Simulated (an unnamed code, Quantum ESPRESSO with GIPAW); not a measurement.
**Solid-state NMR of LiHF2 by GIPAW**

Aim: the magnetic shielding tensor of every site in LiHF2 and the field gradients at its nuclei.

Main program and level: Quantum ESPRESSO with GIPAW 8.0dev (patched build); DFT, PBEsol, plane-wave PAW (pslibrary 1.0.0 recipes), scalar-relativistic, GIPAW; a patched development version of the program.

## (1) The starting structure

Symmetry: R-3m, No. 166, trigonal system. Conventional cell: a = 2.934 Å, b = 2.934 Å, c = 13.100 Å, α = 90.00°, β = 90.00°, γ = 120.00°. F has 1 H at 1.14 Å and 3 Li at 1.99 Å nearest. Li has 6 F at 1.99 Å nearest. H has 2 F at 1.14 Å nearest. Farther neighbours and most contacts between anions are not listed.

The cell is a computed entry of the Materials Project; it need not be the form that is stable at ambient conditions.

This structure had its atoms relaxed beforehand (DFT, PBEsol, plane-wave PAW (pslibrary 1.0.0 recipes), Quantum ESPRESSO with GIPAW), starting from the database entry, since shieldings follow bond lengths closely.

## (2) Ground state

First the ground state. The response equations take the occupied wavefunctions as exact, so conv_thr is set much tighter than for an energy. No empty states are asked for: the response is solved without them. The mesh has a spacing of 0.42 Å⁻¹ at most. The PAW files were made with ld1.x from the pslibrary 1.0.0 recipes, with GIPAW reconstruction switched on (the recipe of F slightly mended, as the packaged one fails to give a sound file).

The input, scf.in:

```
&control
  calculation = 'scf'
  prefix = 'x'
  outdir = './tmp/'
  pseudo_dir = './'
/
&system
  ibrav = 0
  nat = 4
  ntyp = 3
  ecutwfc = 55
  ecutrho = 330
  nbnd = 9
/
&electrons
  conv_thr = 1.0d-10
  mixing_beta = 0.7
  electron_maxstep = 100
/
ATOMIC_SPECIES
  F 18.998 F.pbesol-n-kjpaw_psl.1.0.0-gipaw.UPF
  Li 6.940 Li.pbesol-sl-kjpaw_psl.1.0.0-gipaw.UPF
  H 1.008 H.pbesol-kjpaw_psl.1.0.0-gipaw.UPF
CELL_PARAMETERS angstrom
  1.46698359 0.84696337 4.36668872
  -1.46698359 0.84696337 4.36668872
  0.00000000 -1.69392674 4.36668872
ATOMIC_POSITIONS crystal
  F 0.58696010 0.58696010 0.58696010
  F 0.41303990 0.41303990 0.41303990
  Li 0.00000000 -0.00000000 0.00000000
  H 0.50000000 0.50000000 0.50000000
K_POINTS automatic
  6 6 6 0 0 0
```

Run with:

```bash
$ mpirun -np 4 pw.x -nk 4 -in scf.in > scf.out
```

What it wrote:

```text
using ibrav=0 with symmetry is DISCOURAGED, use correct ibrav instead

     bravais-lattice index     =            0
     lattice parameter (alat)  =       8.8510  a.u.
     unit-cell volume          =     219.6797 (a.u.)^3
     number of atoms/cell      =            4
     number of atomic types    =            3
     number of electrons       =        18.00
     number of Kohn-Sham states=            9
     kinetic-energy cutoff     =      55.0000  Ry
     charge density cutoff     =     330.0000  Ry
     scf convergence threshold =      1.0E-10
     mixing beta               =       0.7000
     number of iterations used =            8  plain     mixing
     Exchange-correlation= SLA-PW-PSX-PSC
                           (   1   4  10   8   0   0   0)
[...]
F                 7.00    18.99800     F ( 1.00)
     Li                3.00     6.94000     Li( 1.00)
     H                 1.00     1.00800     H ( 1.00)

     12 Sym. Ops., with inversion, found
[...]
number of k points=    32
[...]
Dense  grid:    22163 G-vectors     FFT dimensions: (  54,  54,  54)

     Smooth grid:    12057 G-vectors     FFT dimensions: (  45,  45,  45)

     Check: negative core charge=   -0.000003

     Initial potential from superposition of free atoms

     starting charge      17.9952, renormalised to      18.0000
     Starting wfcs are   14 randomized atomic wfcs

     Self-consistent Calculation

     iteration #  1     ecut=    55.00 Ry     beta= 0.70
     Davidson diagonalization with overlap
     ethr =  1.00E-02,  avg # of iterations =  2.0

     total energy              =    -133.86513876 Ry
     estimated scf accuracy    <       0.26693108 Ry

     iteration #  2     ecut=    55.00 Ry     beta= 0.70
     Davidson diagonalization with overlap
     ethr =  1.48E-03,  avg # of iterations =  3.0

     total energy              =    -133.94820588 Ry
     estimated scf accuracy    <       0.16261375 Ry

     iteration #  3     ecut=    55.00 Ry     beta= 0.70
     Davidson diagonalization with overlap
     ethr =  9.03E-04,  avg # of iterations =  2.0

     total energy              =    -133.97966401 Ry
     estimated scf accuracy    <       0.00134903 Ry

[...]
total energy              =    -133.98086845 Ry
[...]
iteration #  9     ecut=    55.00 Ry     beta= 0.70
     Davidson diagonalization with overlap
     ethr =  4.36E-10,  avg # of iterations =  2.0

     total energy              =    -133.98086846 Ry
     estimated scf accuracy    <          6.4E-09 Ry

     iteration # 10     ecut=    55.00 Ry     beta= 0.70
     Davidson diagonalization with overlap
     ethr =  3.57E-11,  avg # of iterations =  3.3

     End of self-consistent calculation
     [one-electron energies left out]

!    total energy              =    -133.98086846 Ry
     total all-electron energy =      -414.836947 Ry
     estimated scf accuracy    <          3.6E-11 Ry

     The total energy is the sum of the following terms:
     one-electron contribution =     -57.60792161 Ry
     hartree contribution      =      36.88423549 Ry
     xc contribution           =     -23.24996597 Ry
     ewald contribution        =     -68.66790197 Ry
     one-center paw contrib.   =     -21.33931440 Ry

     convergence has been achieved in  10 iterations
[...]
JOB DONE.
```

It converged in 10 cycles to an estimated accuracy of 4e-11 Ry, on 32 irreducible k-points.

## (3) Magnetic response

The job finds the current that a weak uniform field induces (applied as a long wave, q_gipaw) and the field that this current makes at each nucleus. On atoms with p or d valence electrons much of the paramagnetic part arises close to the nucleus, where the PAW partial waves rebuild the true states. pawproj makes the reconstruction use the PAW data sets' own projectors.

The input, nmr.in:

```
&inputgipaw
  job = 'nmr'
  prefix = 'x'
  tmp_dir = './tmp/'
  restart_mode = 'from_scratch'
  verbosity = 'low'
  q_gipaw = 0.01
  spline_ps = .true.
  conv_threshold = 1.0d-14
  use_nmr_macroscopic_shape = .false.
  pawproj(1) = .true.
  pawproj(2) = .true.
  pawproj(3) = .true.
/
```

Run with:

```bash
$ mpirun -np 4 gipaw.x -in nmr.in > nmr.out
```

What it wrote:

```text
[banner, memory and clock lines left out]
[a note of our patched build left out]

     Parallelizing q-star over 1 images

     IMPORTANT: XC functional enforced from input :
     Exchange-correlation= PBESOL
                           (   1   4  10   8   0   0   0)
     Any further DFT definition will be discarded
     Please, verify this is what you really want

     Check: negative core charge=   -0.000003
[...]
projs nearly linearly dependent: l=0  n1,n2= 1, 2  s=  0.99970544
[...]
WARNING: some symmetry operations do not permute x, y and z, so the susceptibility and the shape term are
     wrong: all shieldings move alike (in wurtzite BN nosym gave 13 and 6 ppm more at 3 and 6 points an axis).
     Run pw.x with nosym, and raise the mesh until the susceptibility stays

     alpha_pv=     79.6675 eV

     spline_ps is .false., expect some extrapolation errors

     q-space interpolation up to    66.00 Rydberg

     GIPAW job: nmr
     NMR macroscopic correction: no
[...]
Computing the magnetic susceptibility     isolve=0    ethr=  0.1000E-13
     Starting from scratch
     k-point #    1 of    32      pool #  1
[...]
End of magnetic susceptibility calculation

     f-sum rule (1st term):
           -14.1469          0.0000         -0.0000
             0.0000        -14.1469         -0.0000
             0.0000          0.0000        -14.1900

     f-sum rule (2nd term):
            -0.7217          0.0000          0.0000
             0.0000         -0.7217         -0.0000
            -0.0000         -0.0000         -0.6783

     f-sum rule (should be   -14.8635):
           -14.8687          0.0000          0.0000
             0.0000        -14.8687         -0.0000
             0.0000          0.0000        -14.8684

[... susceptibilities left out ...]
     Contributions to the NMR chemical shifts: -------------------------------

     Macroscopic shape contribution in ppm:                    0.00
             0.0000          0.0000          0.0000
             0.0000          0.0000          0.0000
             0.0000          0.0000          0.0000

     Core contribution in ppm:

     Atom  1  F   pos: ( -0.000000  0.000000  1.641685)  core sigma:         305.83
     Atom  2  F   pos: (  0.000000 -0.000000  1.155243)  core sigma:         305.83
     Atom  3  Li  pos: (  0.000000  0.000000  0.000000)  core sigma:           0.00
     Atom  4  H   pos: (  0.000000  0.000000  1.398464)  core sigma:           0.00

     Bare contribution in ppm:

     Atom  1  F   pos: ( -0.000000  0.000000  1.641685)  bare sigma:          97.57
[...]
Atom  2  F   pos: (  0.000000 -0.000000  1.155243)  bare sigma:          97.57
[...]
Atom  3  Li  pos: (  0.000000  0.000000  0.000000)  bare sigma:          12.66
[...]
Atom  4  H   pos: (  0.000000  0.000000  1.398464)  bare sigma:           5.19
[...]
Diamagnetic contribution in ppm:

     Atom  1  F   pos: ( -0.000000  0.000000  1.641685)  dia sigma:          43.46
[...]
Atom  2  F   pos: (  0.000000 -0.000000  1.155243)  dia sigma:          43.46
[...]
Atom  3  Li  pos: (  0.000000  0.000000  0.000000)  dia sigma:          70.10
[...]
Atom  4  H   pos: (  0.000000  0.000000  1.398464)  dia sigma:           0.71
[...]
Paramagnetic contribution in ppm:

     Atom  1  F   pos: ( -0.000000  0.000000  1.641685)  para sigma:         183.38
[...]
Atom  2  F   pos: (  0.000000 -0.000000  1.155243)  para sigma:         183.38
[...]
Atom  3  Li  pos: (  0.000000  0.000000  0.000000)  para sigma:          -1.50
[...]
Atom  4  H   pos: (  0.000000  0.000000  1.398464)  para sigma:           0.00
[...]
Paramagnetic US occ-occ contribution in ppm:

     Atom  1  F   pos: ( -0.000000  0.000000  1.641685)  para_oo sigma:          -1.24
[...]
Atom  2  F   pos: (  0.000000 -0.000000  1.155243)  para_oo sigma:          -1.24
[...]
Atom  3  Li  pos: (  0.000000  0.000000  0.000000)  para_oo sigma:          -0.01
[...]
Atom  4  H   pos: (  0.000000  0.000000  1.398464)  para_oo sigma:           0.00
[...]
Paramagnetic US L_R Q_R contribution in ppm:

     Atom  1  F   pos: ( -0.000000  0.000000  1.641685)  para_lq sigma:        -298.76
[...]
Atom  2  F   pos: (  0.000000 -0.000000  1.155243)  para_lq sigma:        -298.76
[...]
Atom  3  Li  pos: (  0.000000  0.000000  0.000000)  para_lq sigma:          -0.20
[...]
Atom  4  H   pos: (  0.000000  0.000000  1.398464)  para_lq sigma:           0.00
[...]
Total NMR chemical shifts in ppm: ---------------------------------------
     (adopting the Simpson convention for anisotropy and asymmetry)-----------

     Atom  1  F   pos: ( -0.000000  0.000000  1.641685)  Total sigma:         330.23
           294.6684         -0.0000         -0.0000
             0.0000        294.6684         -0.0000
             0.0000         -0.0000        401.3516

     F       1    anisotropy:    106.68    eta:    0.0000
[...]
Atom  2  F   pos: (  0.000000 -0.000000  1.155243)  Total sigma:         330.23
[... its tensor is left out ...]
     Atom  3  Li  pos: (  0.000000  0.000000  0.000000)  Total sigma:          81.05
            81.9065         -0.0000         -0.0000
             0.0000         81.9065          0.0000
             0.0000          0.0000         79.3461

     Li      3    anisotropy:     -2.56    eta:    0.0000
[...]
Atom  4  H   pos: (  0.000000  0.000000  1.398464)  Total sigma:           5.90
            -9.6062         -0.0000         -0.0000
            -0.0000         -9.6062         -0.0000
            -0.0000         -0.0000         36.9007

     H       4    anisotropy:     46.51    eta:    0.0000
[...]
```

The f-sum rule is met to 0.0052 of 14.9 (0.03 %). Converged shieldings require that this miss be small, but a small miss does not prove them. gipaw.x warns that with these symmetry operations the susceptibility and the shape term are unreliable; the other terms are not touched.

From the symmetric part of each tensor, with principal values σ11 ≤ σ22 ≤ σ33: σ_iso is their mean, the span is σ33 − σ11 and the skew 3(σ_iso − σ22)/span. (gipaw.x prints an anisotropy in another convention.)

| site | atom no. | atoms in cell | σ_iso (ppm) | span (ppm) | skew |
| --- | --- | --- | --- | --- | --- |
| F | 1 | 2 | 330.2 | 106.7 | 1.00 |
| Li | 3 | 1 | 81.05 | 2.56 | -1.00 |
| H | 4 | 1 | 5.90 | 46.51 | 1.00 |

The macroscopic shape term is switched off. For a spherical sample the valence susceptibility of this run would add about 7 ppm to every site, a rough estimate, since the susceptibility converges slowly and lacks part of the PAW terms, above all in hexagonal and trigonal cells. Differences within the crystal don't depend on it, but shieldings of different compounds can't be compared to better than a few ppm without it.

An axis of order three or more runs through F, Li and H, so two principal values coincide and the skew is ±1. In this run the largest span is that of F (site symmetry 3m), with principal values 294.7, 294.7 and 401.4 ppm. On F the most shielded direction lies along its short bond to H: a field along the bond can't mix the bonding orbital with those across it, so the paramagnetic term is smallest there.

How the isotropic values are made up (ppm). The core part is that of the free atom's core; bare is the current of the smooth valence states; the last two are what the PAW spheres add to the diamagnetic and the paramagnetic current:

| site | core | bare | reconstruction, dia | reconstruction, para |
| --- | --- | --- | --- | --- |
| F | 305.8 | 97.6 | 43.5 | -116.6 |
| Li | 0.0 | 12.7 | 70.1 | -1.7 |
| H | 0.0 | 5.2 | 0.7 | 0.0 |

## (4) Quadrupolar couplings

2H has a quadrupole moment, which couples to the field gradient and broadens the lines. The gradient is a property of the ground-state density and needs no response; it is taken from a second code that counts the whole PAW charge. C_Q = eQV_zz/h, with Q = 0.00285783 barn for 2H.

This step: DFT, PBEsol, plane-wave PAW, default files (PAW set soft_2), scalar-relativistic, field gradients (unnamed code), on the same atoms.

The input, input.yaml:

```yaml
crystal:
  lattice:
    - [1.4669835874, 0.8469633691, 4.3666887241]
    - [-1.4669835874, 0.8469633691, 4.3666887241]
    - [0.0, -1.6939267382, 4.3666887241]
  atoms:
    - { symbol: F, position: [0.5869601, 0.5869601, 0.5869601] }
    - { symbol: F, position: [0.4130399, 0.4130399, 0.4130399] }
    - { symbol: Li, position: [0.0, 0.0, 0.0] }
    - { symbol: H, position: [0.5, 0.5, 0.5] }
kpoints:
  mp_grid: { grid: [7, 7, 7] }
scf:
  occupations: { method: fixed }
hamiltonian:
  xc: pbesol
output:
  forces: false
  stress: false
  efg: { quadrupole_moments_barn: { Li: -0.0401, H: 0.00285783 } }
```

Run with:

```bash
$ dft run input.yaml --threads 4 --pin off --max-ram 8192MiB --backend cpu --events-out ev --progress --plain --runs-dir out
```

What it wrote:

```text
[... set-up, SCF cycles and energies left out ...]
--- PAW observables at the nuclei: V_zz in 10²¹ V/m², potentials from the cell's mean, atoms counted from 1 ---
  atom   1  F  V_zz =   +10.144042   η = 0.0000   by run symmetry: allowed
  atom   2  F  V_zz =   +10.144042   η = 0.0000   by run symmetry: allowed
  atom   3  Li V_zz =    +0.001533   η = 0.0000   by run symmetry: allowed   C_q = -0.0015 MHz
  atom   4  H  V_zz =    +1.032275   η = 0.0000   by run symmetry: allowed   C_q = +0.0713 MHz
[the lines on potentials at the nuclei are left out]
```

Elapsed: 0.44 s, on 4 threads; peak memory 0.27 GiB; 1.1 s of CPU time.

The same from gipaw.x, job efg, which warns that it leaves out the neighbours' augmentation charge. V_zz in 10²¹ V/m²:

| site | unnamed code | gipaw.x | η_Q, first | η_Q, second |
| --- | --- | --- | --- | --- |
| F | 10.144 | 10.313 | 0.00 | 0.00 |
| H | 1.032 | 4.992 | 0.00 | 0.00 |

Among gradients over 0.05 the ratio is farthest from one on H, by 384 %; the first column is used below.

## (5) From shieldings to shifts

Spectra are read against a reference compound, and shifts rise as shieldings fall. A slope other than one corrects for the functional's tendency to overstate or understate differences of shielding. For ¹H and ⁷Li, with little paramagnetic shielding, slope and scatter come mostly from geometry, vibration and the shape term.

Shifts follow from reference lines fitted to measured solids with this functional and these files. 7Li: δ = (87.45 − σ), zero at aqueous Li+, fitted to 8 measured values, from Li2CO3, Li2O, Li2S, Li2Si2O5, LiBr, LiCl, LiF and LiPF6, with a scatter of 0.96 ppm r.m.s., with σ taken with the shape term of a sphere (6.7 ppm here); 1H: δ = (29.71 − σ) / 1.204, zero at TMS, fitted to 11 measured values, from Ca(BH4)2, Ca(OH)2, CsH2PO4, LiBH4, LiH, MgH2, NaH, NaOH and NH4H2PO4, with a scatter of 0.61 ppm r.m.s., with σ taken with the shape term of a sphere (6.7 ppm here). Kinds of site that fitted badly were split off after the misses were seen, so the scatter is that of the points kept.

Covalently bonded atoms count as neighbours within 1.18 times the sum of their radii. Otherwise a cation's neighbours lie within 1.2 times its shortest bond (1.3 for large cations, each anion's radius taken off where they differ), and an anion's are the cations that count it.

| site | atom no. | atoms in cell | surroundings | bonds (Å) | δ_iso (ppm) | C_Q (MHz) | η_Q |
| --- | --- | --- | --- | --- | --- | --- | --- |
| F | 1 | 2 | bound to H and 3 Li | 1.14 to 1.99 | - | - | - |
| Li | 3 | 1 | LiF6 | 1.990 | -0.30 | -0.001 | 0.00 |
| H | 4 | 1 | centred between two F | 1.139 | 14.22 | 0.071 | 0.00 |

Simulated spectrum, 7Li fast MAS, 23.5 T (388.9 MHz), lines broadened by 0.5 ppm; rigid lattice, with dipolar and J couplings and satellite transitions left out: a single narrow line at -0.29 ppm.

Simulated spectrum, 1H MAS at 62.5 kHz, 16.4 T (698.3 MHz), lines broadened by 0.5 ppm; rigid lattice, with dipolar and J couplings left out: a single narrow line at 14.22 ppm.

## (6) Other settings and structures

Each row names what was changed: the structure as given shows what the relaxation did; another q tests the long-wave limit; GIPAW's default projectors test the reconstruction; the other centring of the mesh tests the sampling; another mesh tests the sampling of the zone.

Changes of σ_iso (ppm) against the run above (PBEsol, cutoffs 55 and 330 Ry, mesh 6×6×6).

| run | f-sum miss | F | Li | H |
| --- | --- | --- | --- | --- |
| structure as given | 0.0052 | +0.5 | +0.02 | +0.00 |
| q_gipaw 0.03 | 0.0052 | -0.1 | +0.01 | -0.00 |
| GIPAW's own projectors | 0.0052 | -0.5 | +0.01 | -0.00 |
| mesh shifted | 0.0052 | +0.0 | -0.00 | -0.00 |
| mesh 8×8×8 | 0.0050 | +0.0 | -0.00 | -0.00 |

The largest move is -0.5 ppm, on F, from GIPAW's own projectors.

## (7) What came out

```json
{
  "7Li shift": "-0.30 ppm",
  "1H shift": "14.22 ppm",
  "2H size of C_Q": "0.071 MHz",
  "19F shielding without shape term": "330.2 ppm"
}
```

**Reading.** 7Li has one site (LiF6), with isotropic shift -0.30 ppm. 1H has one site (centred between two F), with isotropic shift 14.22 ppm. Going to mesh 8×8×8 changes no isotropic shielding by more than 0.035 ppm, so the main run is converged in that respect. A higher cutoff was not carried through on these files. Hydrogen's values are less sure: spans of ¹H carry errors of some ppm on PAW files, the bulk susceptibility matters on its narrow scale, and it is treated as a fixed classical nucleus at 0 K. This build of gipaw.x prints that it is not audited and that its numbers are no references by themselves. It also reports spline_ps as false although the input sets it; why was not traced. The sphere term behind these shifts is unreliable in hexagonal and trigonal cells, by up to a few ppm.

[Banner, clock, file and message-heading lines were taken out of the pw.x and gipaw.x logs.]

[Logs are printed without paths, hosts, clocks, repeated set-up lines and the standing remarks that a program may print on its own settings, such as how far it seeks lower states.]

[Hosts, paths, dates, database ids (printed as entryN), source tags and the programs' standing remarks are cut or masked in the printed files.]

[Where no reference line passes its bar on scatter, no shift is given, so a measured shift of this compound may stand uncompared.]
